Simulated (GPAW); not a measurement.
Consider MgSe (F-43m).

```cif
data_structure
_symmetry_space_group_name_H-M 'P 1'
_symmetry_Int_Tables_number 1
_cell_length_a 4.1987
_cell_length_b 4.1987
_cell_length_c 4.1987
_cell_angle_alpha 60.000
_cell_angle_beta 60.000
_cell_angle_gamma 60.000
_cell_volume 52.34
loop_
_atom_site_label
_atom_site_type_symbol
_atom_site_fract_x
_atom_site_fract_y
_atom_site_fract_z
_atom_site_occupancy
Se1 Se 0.75000 0.75000 0.75000 1
Mg2 Mg 0.00000 0.00000 0.00000 1
```

Absorber: atom 1, with 4 Mg at 2.57 Å (tetrahedral, site symmetry -43m). Method: GPAW, LDA, full core hole (charged cell), 8-atom cell with 5.9 Å between holes, 3×3×3 k points, dipole transitions, Gaussian full width 2.33 eV up to 4 eV, rising linearly to 3.5 eV at 25 eV.

**Question.** What does the Se K edge look like?

Main maxima up to 30 eV above the zero (height): 5.6 eV (1.65), 14.0 eV (1.16), 17.8 eV (1.15) and 22.6 eV (1.09). A K edge sees empty p states on the absorber. 

The Se K spectrum (energy from the lowest empty level; intensity scaled to a mean of 1 over the first 20 eV):

```csv
E (eV),intensity
-2.00,0.00
-1.25,0.00
-0.50,0.02
0.25,0.10
1.00,0.27
1.75,0.55
2.50,0.88
3.25,1.18
4.00,1.39
4.75,1.55
5.50,1.65
6.25,1.52
7.00,1.18
7.75,0.90
8.50,0.77
9.25,0.72
10.00,0.73
10.75,0.77
11.50,0.85
12.25,0.97
13.00,1.09
13.75,1.16
14.50,1.13
15.25,1.05
16.00,1.00
16.75,1.06
17.50,1.13
18.25,1.13
19.00,1.03
19.75,0.91
20.50,0.88
21.25,0.95
22.00,1.05
22.75,1.09
23.50,1.02
24.25,0.90
25.00,0.78
25.75,0.69
26.50,0.65
27.25,0.63
28.00,0.64
28.75,0.65
29.50,0.67
30.25,0.67
31.00,0.68
31.75,0.69
```

The script folds with a Gaussian, whereas the core hole's own line is a Lorentzian, so the onset is too steep and the first peak too high. The holes are only 5.9 Å apart, so the shape is probably not converged with cell size; no larger cell was run here. The mesh is coarse (0.35 Å⁻¹ between points), so small maxima may be mesh ripples. Lifetime broadening is put in by hand, and intensities beyond about 20 eV depend on it and on the partial waves. The structure is a computed Materials Project entry and may be a hypothetical form.

Wall times of the underlying runs (GPAW, LDA, MgSe, cutoff 430 eV), all on 4 MPI ranks of Arm Neoverse V1, shared host:

| run | atoms | k-mesh | spectrum's k-mesh | empty bands | core hole | wall time |
| --- | --- | --- | --- | --- | --- | --- |
| SCF | 2 | 7×7×7 | – | – | – | 5 s |
| core-level spectrum | 8 | 3×3×3 | 3×3×3 | 127 | FCH | 32 s |

[Banner, clock and machine lines of the logs are left out without a mark of their own.]

[Logs are printed without paths, hosts, clocks, repeated set-up lines and the standing remarks that a program may print on its own settings, such as how far it seeks lower states.]

[Hosts, paths, dates, database ids (printed as entryN), source tags and the programs' standing remarks are cut or masked in the printed files.]

[Lists of maxima count a maximum above −3 eV only where it reaches 4 % of the highest in the window and stands out from its surroundings by 2 % of it (1.5 % where it reaches 55 %); shoulders and weaker maxima are passed over, and of the rest the first, up to two pre-edge ones and the few strongest are named.]
